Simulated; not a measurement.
# What BaThO3 (Pm-3m) distorts into, part 2 of 3

Aim: this structure of BaThO3 (Pm-3m) is to be tested for unstable modes, and one is followed downhill.

DFT PBEsol, scalar-relativistic, plane waves, PAW.

So far, highest frequency on the path or at a solved wavevector (cm⁻¹): step 2 (response at finite wavevector) 813. Also lowest frequency on the path (cm⁻¹): step 2 -208.

The database entry behind the starting cell is an old determination (1934), so it need not match the best structure at ambient conditions.

## Step 4: The mode frozen in, largest atomic shift 0.6 Å

The atoms are moved along the unstable eigenvector, the largest shift by 0.6 Å, with the cell fixed.

input.yaml reads:

```yaml
crystal:
  lattice:
    - [4.48, 4.48, 0.0]
    - [4.48, 0.0, 4.48]
    - [4.48, 0.0, -4.48]
  atoms:
    - { symbol: Ba, position: [0.0, 0.0, 0.0] }
    - { symbol: Ba, position: [0.0, 0.5, 0.5] }
    - { symbol: Th, position: [0.5, 0.25, 0.75] }
    - { symbol: Th, position: [0.5, 0.75, 0.25] }
    - { symbol: O, position: [0.5947018011, 0.0, 0.0] }
    - { symbol: O, position: [0.4052981989, 0.5, 0.5] }
    - { symbol: O, position: [0.5947018011, -0.0947018011, 0.5] }
    - { symbol: O, position: [0.4052981989, 0.5947018011, 0.0] }
    - { symbol: O, position: [0.0, 0.4052981989, 0.0] }
    - { symbol: O, position: [0.0, 0.0947018011, 0.5] }
kpoints:
  mp_grid: { grid: [6, 6, 6] }
hamiltonian:
  xc: pbesol
scf:
  occupations: { method: gaussian, width: 0.02 }
output:
  forces: true
  stress: true
  eigenvalues: true
```

Started as:

```bash
$ dft run input.yaml --threads 8 --pin off --max-ram 16384MiB --backend cpu --events-out ev --progress --plain --runs-dir out
```

Numbers of over 12 decimals in the logs are rounded to 6 here.

What it wrote:

```text
[...]
Crystal: 10 atoms, lattice volume = 179.831 Å³
Basis set: ecut = 420 eV, 3527 PW (Γ), exchange–correlation on 90×90×90 points (8 copies of the dense FFT grid, shifted against one another)
Bands: 50, of which v1, the nominal top of the filled ones, is band 40 counted from 1 (39 counted from 0)
Symmetry: 12 space group operations
[...]
k-points: 32 of 216
[...]
k-point 0: bands = [... 36 lower, 8.2421, 9.0675, 9.3433, 9.3433, 13.1390, 13.8059, 13.9859, 13.9859, ... 5 higher]
  k-point 1: bands = [... 36 lower, 8.2616, 8.9846, 9.1781, 9.1781, 13.6023, 13.8804, 13.8804, 13.9142, ... 5 higher]
  k-point 2: bands = [... 36 lower, 8.3014, 8.7624, 8.7872, 8.7872, 13.9537, 13.9537, 14.0775, 14.3969, ... 5 higher]
  k-point 31: bands = [... 36 lower, 8.5576, 8.5576, 8.8943, 8.8943, 14.1520, 14.1520, 14.3862, 14.3863, ... 5 higher]
[key lines of the parts left out:]
SCF converged after 7 iterations
Free energy (F): -41221.128999 eV
Fermi energy:    11.241200 eV
P = ⅓ Tr σ = -0.5182 GPa (-5.182 kbar)
```

It took 4.4 s on 8 threads of Arm Neoverse V1, shared host; peak memory 0.81 GiB; 32 s of CPU time.

Numbers from this step:

* pressure: -0.5182 GPa
* gap on the k-mesh: 3.796 eV
* energy from the undistorted cell: -110.2 meV/atom

The energy, extrapolated to zero smearing, is -110.24 meV/atom against the undistorted cell.

The run ends at a pressure of -0.52 GPa, with forces up to 0.25 eV/Å.

## Step 5: Energy along the mode, all amplitudes (two of the runs are shown above)

An imaginary frequency means negative curvature, so the energy should fall and then rise again as anharmonic terms take over.

Numbers from this step:

* depth at the lowest point sampled: 110.2 meV/atom
* largest atomic shift at that point: 0.6 Å

The energy from the parent by largest atomic shift:

```
largest atomic shift (Å)  energy from the parent (meV/atom)
                   0.000                                  0
                   0.040                              -1.22
                   0.080                              -4.85
                   0.140                              -14.5
                   0.220                              -33.9
                   0.320                              -64.2
                   0.450                               -101
                   0.600                               -110
```

Displacement at unit largest shift by atom:

```
atom   x (Å)   y (Å)   z (Å)   size
 Ba1   0.000   0.000   0.000  0.000
 Ba2   0.000   0.000   0.000  0.000
 Th3   0.000   0.000   0.000  0.000
 Th4   0.000   0.000   0.000  0.000
  O5   0.707   0.707   0.000  1.000
  O6  -0.707  -0.707   0.000  1.000
  O7   0.000   0.707  -0.707  1.000
  O8   0.000  -0.707   0.707  1.000
  O9  -0.707   0.000  -0.707  1.000
 O10   0.707   0.000   0.707  1.000
```

The lowest of the steps tried is the last one, at 0.6 Å, 110 meV/atom below the parent; the bottom of the well need not coincide with a step.

## Step 6: Relaxation from the frozen mode

Starting from the lowest point found, the atoms and the shape of the cell are let go at fixed volume.

input.yaml, as its differences from that of step 4:

```diff
@@ -21,3 +21,3 @@
 scf:
-  occupations: { method: gaussian, width: 0.02 }
+  occupations: { method: fixed }
 output:
@@ -26 +26,6 @@
   eigenvalues: true
+relax:
+  adjacent_minimum: "off"
+  f_tol: 0.002
+  max_steps: 120
+  cell: { stress_tol: 0.03, fix: [volume] }
```

What it wrote:

```text
[...]
Crystal: 10 atoms, lattice volume = 179.831 Å³
Basis set: ecut = 420 eV, 3527 PW (Γ), exchange–correlation on 90×90×90 points (8 copies of the dense FFT grid, shifted against one another)
Bands: 50, of which v1, the nominal top of the filled ones, is band 40 counted from 1 (39 counted from 0)
Symmetry: 12 space group operations
[...]
k-points: 32 of 216
[...]
SCF iter   1: F=—  HF=-41221.208127 eV  |F-HF|=—  |Δ(HF+E_count)|=         —  Δρ=1.52e-2  dr2=3.72e-1  ethr=1.77e-3  ⟨swp⟩=7.0  Hψ=6519  notcnv=0  defer=223
[...]
SCF iter   7: F=-41221.128999 eV  HF=-41221.128999 eV  |F-HF|=3.91e-9  |Δ(HF+E_count)|=   2.41e-7  Δρ=1.73e-6  dr2=5.72e-9  ethr=1.25e-10  ⟨swp⟩=19.6  Hψ=11141  notcnv=0
SCF 1 converged in 7 iterations: F = -41221.128999 eV  dr2 = 5.72e-9
[...]
relax step   1: F+E_penalty+E_count = -41221.12899883 eV  Δ(F+E_penalty+E_count) = +0.000e0 eV  max|allowed force component| = 1.749e-1 eV/Å  Δτ_max = 0.0000 Å  P = -0.519 GPa  Ω = 179.831 Å³  fix = [volume]  reactions: volume -0.519 GPa  (7 SCF iters, dr2 threshold 1.00e-7 eV, accepted)
Basis set: ecut = 420 eV, 3539 PW (Γ), exchange–correlation on 90×90×90 points (8 copies of the dense FFT grid, shifted against one another)
[...]
iter 1 solved again at ethr=7.64e-5 eV; its pass at ethr=3.10e-3 eV (dr2=6.12e-2 eV) is discarded
[...]
SCF iter   6: F=-41221.147376 eV  HF=-41221.147376 eV  |F-HF|=7.83e-8  |Δ(HF+E_count)|=   4.96e-6  Δρ=1.06e-5  dr2=1.52e-7  ethr=1.25e-9  ⟨swp⟩=21.1  Hψ=13406  notcnv=0
SCF 2 converged in 6 iterations: F = -41221.147376 eV  dr2 = 1.52e-7
[...]
relax step   2: F+E_penalty+E_count = -41221.14737576 eV  Δ(F+E_penalty+E_count) = -1.838e-2 eV  max|allowed force component| = 8.601e-2 eV/Å  Δτ_max = 0.0681 Å  P = -0.348 GPa  Ω = 179.831 Å³  energy of the carried Pulay correction = +4.916e-16 eV  fix = [volume]  reactions: volume -0.348 GPa  (6 SCF iters, dr2 threshold 1.00e-6 eV, accepted)
Basis set: ecut = 420 eV, 3503 PW (Γ), exchange–correlation on 90×90×90 points (8 copies of the dense FFT grid, shifted against one another)
[...]
SCF iter   6: F=-41221.168467 eV  HF=-41221.168467 eV  |F-HF|=1.04e-8  |Δ(HF+E_count)|=   4.48e-7  Δρ=3.08e-6  dr2=1.42e-8  ethr=5.92e-10  ⟨swp⟩=2.4  Hψ=5343  notcnv=0
SCF 3 converged in 6 iterations: F = -41221.168467 eV  dr2 = 1.42e-8
relax step   3: F+E_penalty+E_count = -41221.16846670 eV  Δ(F+E_penalty+E_count) = -2.109e-2 eV  max|allowed force component| = 2.361e-2 eV/Å  Δτ_max = 0.0167 Å  P = -0.185 GPa  Ω = 179.831 Å³  energy of the carried Pulay correction = +8.194e-16 eV  fix = [volume]  reactions: volume -0.185 GPa  (6 SCF iters, dr2 threshold 1.00e-6 eV, accepted)
[...]
relax step   4: F+E_penalty+E_count = -41221.16938838 eV  Δ(F+E_penalty+E_count) = -9.217e-4 eV  max|allowed force component| = 8.225e-3 eV/Å  Δτ_max = 0.0107 Å  P = -0.399 GPa  Ω = 179.831 Å³  energy of the carried Pulay correction = -8.194e-17 eV  fix = [volume]  reactions: volume -0.399 GPa  (7 SCF iters, dr2 threshold 7.31e-8 eV, accepted)
[...]
relax step   5: F+E_penalty+E_count = -41221.16955802 eV  Δ(F+E_penalty+E_count) = -1.696e-4 eV  max|allowed force component| = 1.612e-4 eV/Å  Δτ_max = 0.0027 Å  P = -0.339 GPa  Ω = 179.831 Å³  energy of the carried Pulay correction = +3.278e-16 eV  fix = [volume]  reactions: volume -0.339 GPa  (6 SCF iters, dr2 threshold 1.97e-8 eV, accepted)
[...]
relax step   6: F+E_penalty+E_count = -41221.17020928 eV  Δ(F+E_penalty+E_count) = -6.513e-4 eV  max|allowed force component| = 1.710e-4 eV/Å  Δτ_max = 0.0000 Å  P = -0.332 GPa  Ω = 179.831 Å³  fix = [volume]  reactions: volume -0.332 GPa  stress off target by 4.60e-2 GPa on what of the cell is left free  SCF on the basis re-selected at this cell (its energy is not comparable with the rows above)  (6 SCF iters)
[...]
relax step   7: F+E_penalty+E_count = -41221.17022752 eV  Δ(F+E_penalty+E_count) = -1.824e-5 eV  max|allowed force component| = 1.266e-4 eV/Å  Δτ_max = 0.0001 Å  P = -0.346 GPa  Ω = 179.831 Å³  energy of the carried Pulay correction = +1.932e-6 eV  fix = [volume]  reactions: volume -0.346 GPa  (5 SCF iters, dr2 threshold 5.28e-9 eV, accepted)
[...]
SCF iter   1: F=—  HF=-41221.170126 eV  |F-HF|=—  |Δ(HF+E_count)|=         —  Δρ=3.34e-6  dr2=1.41e-8  ethr=9.08e-8  ⟨swp⟩=4.2  Hψ=11084  notcnv=0  defer=254
eigensolver tolerance schedule: the retry pair's looser diagonalisation over-reported the residual by 5164.73 of it (diagonalisation noise at 0.18 of the residual, at the tolerance the schedule requests for it); recorded, not acted on — ethr = c·dr2/N_el stays at c = 1.0e-1
[...]
SCF iter   2: F=—  HF=-41221.170239 eV  |F-HF|=—  |Δ(HF+E_count)|=   1.13e-4  Δρ=3.24e-6  dr2=1.49e-8  ethr=1.76e-11  ⟨swp⟩=3.2  Hψ=4042  notcnv=0  defer=244
[...]
SCF iter   5: F=-41221.170239 eV  HF=-41221.170239 eV  |F-HF|=7.28e-12  |Δ(HF+E_count)|=  4.37e-11  Δρ=5.98e-8  dr2=1.01e-11  ethr=1.00e-12  ⟨swp⟩=20.7  Hψ=11744  notcnv=0
SCF 8 converged in 5 iterations: F = -41221.170239 eV  dr2 = 1.01e-11
relax step   8: F+E_penalty+E_count = -41221.17023907 eV  Δ(F+E_penalty+E_count) = -1.155e-5 eV  max|allowed force component| = 1.277e-4 eV/Å  Δτ_max = 0.0000 Å  P = -0.346 GPa  Ω = 179.831 Å³  fix = [volume]  reactions: volume -0.346 GPa  stress off target by 3.91e-3 GPa on what of the cell is left free  SCF on the basis re-selected at this cell (its energy is not comparable with the rows above)  (5 SCF iters)
[...]
SCF converged after 5 iterations
Free energy (F): -41221.170239 eV
[...]
Internal energy: -41221.170239 eV  (E = F + TS)
E sigma→0 (E₀):  -41221.170239 eV
Fermi energy:    9.435065 eV
[...]
--- Forces (eV/Å), atoms counted from 1 ---
  atom   1  Ba    -0.00000000     0.00000000    -0.00000000
  atom   2  Ba     0.00000000    -0.00000000     0.00000000
  atom   3  Th     0.00000000     0.00000000     0.00000000
  atom   4  Th     0.00000000     0.00000000     0.00000000
  atom   5  O     -0.00012775    -0.00012775     0.00000000
  atom   6  O      0.00012775     0.00012775    -0.00000000
  atom   7  O     -0.00000000    -0.00012775     0.00012775
  atom   8  O      0.00000000     0.00012775    -0.00012775
  atom   9  O      0.00012775     0.00000000     0.00012775
  atom  10  O     -0.00012775    -0.00000000    -0.00012775
  max |Σ_I F_I| component: 4.63e-18 eV/Å
--- Stress (GPa, compression-positive) ---
       -0.345612       0.001956       0.001956
        0.001956      -0.345612      -0.001956
        0.001956      -0.001956      -0.345612
  P = ⅓ Tr σ = -0.3456 GPa (-3.456 kbar)
--- Band table (eV; the first three rows and the last of 32) ---
  k-point 0: bands = [... 36 lower, 8.3218, 9.1647, 9.4351, 9.4351, 13.1130, 13.8245, 14.0114, 14.0114, ... 6 higher]
  k-point 1: bands = [... 36 lower, 8.3141, 9.0729, 9.2597, 9.2597, 13.5882, 13.8924, 13.8924, 13.9370, ... 6 higher]
  k-point 2: bands = [... 36 lower, 8.3244, 8.8239, 8.8390, 8.8390, 13.9682, 13.9682, 14.1025, 14.4320, ... 6 higher]
  k-point 31: bands = [... 36 lower, 8.5780, 8.5780, 8.9777, 8.9777, 14.1931, 14.1931, 14.4553, 14.4553, ... 6 higher]
--- Relaxed structure (6 steps of the walk, 6 accepted, 2 SCFs on fresh bases) ---
  F+E_penalty+E_count = -41221.17023907 eV   max|allowed force component| = 1.277e-4 eV/Å   (the final SCF, on the basis selected at the relaxed cell)
  cell:  # Å, volume = 179.8308 Å³
    - [4.501043, 4.501043, -6.938893903907228e-18]
    - [4.501043, 0.0, 4.501043]
    - [4.459154, 0.041889, -4.459154]
  atoms:
    - { symbol: Ba, position: [-1.161645184805907e-19, 2.1296828388108196e-19, -1.742467777208838e-19] }
    - { symbol: Ba, position: [-1.3552527156068805e-19, 0.5, 0.500000] }
    - { symbol: Th, position: [0.5, 0.250000, 0.75] }
    - { symbol: Th, position: [0.5, 0.75, 0.250000] }
    - { symbol: O, position: [0.587881, 0, 0] }
    - { symbol: O, position: [0.412119, 0.5, 0.500000] }
    - { symbol: O, position: [0.587881, -0.087881, 0.500000] }
    - { symbol: O, position: [0.412119, 0.587881, -5.551115123125783e-17] }
    - { symbol: O, position: [-4.336808689942018e-19, 0.412119, 0.0] }
    - { symbol: O, position: [-8.673617379884035e-19, 0.087881, 0.500000] }
```

Run time: 34 s. Hardware: 8 threads; peak memory 0.83 GiB.

Step by step:

```
step  energy less that of the first step (eV)  largest force component (eV/Å)  pressure (GPa)  volume (Å³)
   1                                   0.0000                          0.1749           -0.52       179.83
   2                                  -0.0184                          0.0860           -0.35       179.83
   3                                  -0.0395                          0.0236           -0.19       179.83
   4                                  -0.0404                          0.0082           -0.40       179.83
   5                                  -0.0406                          0.0002           -0.34       179.83
  6*                                  -0.0412                          0.0002           -0.33       179.83
   7                                  -0.0412                          0.0001           -0.35       179.83
  8*                                  -0.0412                          0.0001           -0.35       179.83
```

Relaxation steps marked * repeat the geometry before them on a plane-wave basis chosen anew for their cell, so energy and pressure can jump there.

The run keeps the 12 symmetry operations that it works with, so distortions that break them were not tested.

```
conventional cell, symmetrised  before   after  change
                         a (Å)   6.336   6.365  +0.5 %
                         b (Å)   6.336   6.365  +0.5 %
                         c (Å)  15.519  15.374  -0.9 %
              volume (Å³/atom)   17.98   17.98  -0.0 %
```

The atoms that moved most (Å, as changes of fractional coordinates times the final cell):

```
atom      dx      dy      dz  length
  O6   0.031   0.031   0.000   0.043
  O9   0.031   0.000   0.031   0.043
  O5  -0.031  -0.031   0.000   0.043
 O10  -0.031   0.000  -0.031   0.043
  O8   0.000   0.031  -0.031   0.043
  O7   0.000  -0.031   0.031   0.043
```

Numbers from this step:

| Item | Value |
| --- | --- |
| pressure | -0.3456 GPa |
| gap on the k-mesh | 3.678 eV |

The distorted start has space group R-3c; the relaxation ends in R-3c.

## Step 7: The new phase in its own primitive cell

The relaxed structure is symmetrised, reduced to its primitive cell and relaxed tightly, as its phonons need.

input.yaml reads:

```yaml
crystal:
  lattice:
    - [3.182717834, 1.8375429982, 5.1248025724]
    - [-3.182717834, 1.8375429982, 5.1248025724]
    - [0.0, -3.6750859964, 5.1248025724]
  atoms:
    - { symbol: Ba, position: [0.75, 0.75, 0.75] }
    - { symbol: Ba, position: [0.25, 0.25, 0.25] }
    - { symbol: Th, position: [0.5, 0.5, 0.5] }
    - { symbol: Th, position: [0.0, 0.0, 0.0] }
    - { symbol: O, position: [0.3378814261, 0.75, 0.1621185739] }
    - { symbol: O, position: [0.6621185739, 0.25, 0.8378814261] }
    - { symbol: O, position: [0.25, 0.8378814261, 0.6621185739] }
    - { symbol: O, position: [0.75, 0.1621185739, 0.3378814261] }
    - { symbol: O, position: [0.1621185739, 0.3378814261, 0.75] }
    - { symbol: O, position: [0.8378814261, 0.6621185739, 0.25] }
kpoints:
  mp_grid: { grid: [6, 6, 6] }
hamiltonian:
  xc: pbesol
scf:
  occupations: { method: fixed }
output:
  forces: true
  stress: true
  eigenvalues: true
relax:
  adjacent_minimum: "off"
  f_tol: 0.001
  max_steps: 60
  cell: { stress_tol: 0.01, fix: [volume] }
```

What it wrote:

```text
[...]
Crystal: 10 atoms, lattice volume = 179.831 Å³
Basis set: ecut = 420 eV, 3503 PW (Γ), exchange–correlation on 90×90×90 points (8 copies of the dense FFT grid, shifted against one another)
Bands: 50, of which v1, the nominal top of the filled ones, is band 40 counted from 1 (39 counted from 0)
Symmetry: 12 space group operations
[...]
k-points: 32 of 216
[...]
- { symbol: Th, position: [0.5, 0.5, 0.500000] }
    - { symbol: Th, position: [0.0, 0.0, 0.0] }
    - { symbol: O, position: [0.337881, 0.75, 0.162119] }
    - { symbol: O, position: [0.6621185739, 0.250000, 0.837881] }
    - { symbol: O, position: [0.250000, 0.8378814261, 0.662119] }
    - { symbol: O, position: [0.75, 0.162119, 0.337881] }
    - { symbol: O, position: [0.162119, 0.3378814261, 0.75] }
    - { symbol: O, position: [0.837881, 0.662119, 0.25] }
[key lines of the parts left out:]
SCF converged after 8 iterations
Free energy (F): -41221.170239 eV
Fermi energy:    9.435067 eV
P = ⅓ Tr σ = -0.3456 GPa (-3.456 kbar)
```

The job ended after 9.4 s (8 threads; peak memory 0.83 GiB; 70 s of CPU time).

Little changed from the start: no atom moved by 0.005 Å and no cell edge by 0.1 %.

This step gave:

```yaml
direct_gap_on_mesh: 3.678 eV
```

The largest force component left is 0.18 meV/Å. The volume is held at 17.98 Å³/atom, so a pressure of -0.35 GPa remains at this level.

[end of part 2 of 3]

[Logs are printed without paths, hosts, clocks, repeated set-up lines and the standing remarks that a program may print on its own settings, such as how far it seeks lower states.]

[Hosts, paths, dates, database ids (printed as entryN), source tags and the programs' standing remarks are cut or masked in the printed files.]
